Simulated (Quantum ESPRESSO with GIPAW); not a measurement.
# BaAl2Si2O8: which site gives which 17O line?

The values are calculated: DFT, PBEsol, plane-wave PAW (pslibrary 1.0.0 recipes), scalar-relativistic, GIPAW shieldings (Quantum ESPRESSO with GIPAW, a patched development version). Shieldings are without the macroscopic shape term, which is common to all sites.

```
Ba Si Al O
1.0
     5.34501    0.00000    0.00000
    -2.67250    4.62891    0.00000
     0.00000    0.00000    7.96329
Ba Si Al O
1 2 2 8
Direct
  0.00000 0.00000 0.00000
  0.33333 0.66667 0.71372
  0.66667 0.33333 0.28628
  0.33333 0.66667 0.29703
  0.66667 0.33333 0.70297
  0.98847 0.42607 0.20971
  0.57393 0.56240 0.20971
  0.43760 0.01153 0.20971
  0.01153 0.57393 0.79029
  0.42607 0.43760 0.79029
  0.56240 0.98847 0.79029
  0.33333 0.66667 0.51288
  0.66667 0.33333 0.48712
```

The cell is a computed entry of the Materials Project; it need not be the form that is stable at ambient conditions. The coordinates shown are those after relaxation (atoms relaxed).

The O sites:

| site | atom no. | atoms in cell | site symmetry | surroundings | bonds (Å) |
| --- | --- | --- | --- | --- | --- |
| O(1) | 6 | 6 | 1 | bridging Al-O-Si, 128°; 4 neighbours | 1.65 to 3.47 |
| O(2) | 12 | 2 | 3 | bridging Al-O-Si, 180° | 1.60 to 1.72 |

The lines, in order of position:

| line | σ_iso (ppm) | relative area | span (ppm) | skew |
| --- | --- | --- | --- | --- |
| A | 201.9 | 1 | 61.1 | 1.00 |
| B | 175.8 | 3 | 35.8 | 0.16 |

Q: Assign the lines to the sites.

The calculated assignment is A is O(2) (bridging Al-O-Si, 180°); B is O(1) (bridging Al-O-Si, 128°; 4 neighbours). The areas settle A and B, whose multiplicities are unique. O(2) lies on an axis of order three or more, which demands an axial or isotropic tensor.

Measured cost of this study's runs, whether or not they are used above (PBEsol, BaAl2Si2O8, 13 atoms, k-mesh 4×4×3, cutoff 55 Ry), all on 4 MPI ranks of Arm Neoverse V1, shared host:

| program | run | wall time |
| --- | --- | --- |
| Quantum ESPRESSO's pw.x | SCF | 3.2 min |
| Quantum ESPRESSO's gipaw.x | NMR shieldings | 12 min |

Each time is that of one step. Some steps read the files of earlier runs, which need not all be listed here.

[Banner, clock, file and message-heading lines were taken out of the pw.x and gipaw.x logs.]

[Logs are printed without paths, hosts, clocks, repeated set-up lines and the standing remarks that a program may print on its own settings, such as how far it seeks lower states.]

[Hosts, paths, dates, database ids (printed as entryN), source tags and the programs' standing remarks are cut or masked in the printed files.]

[This study's Quantum ESPRESSO runs used a patched development version (8.0dev).]
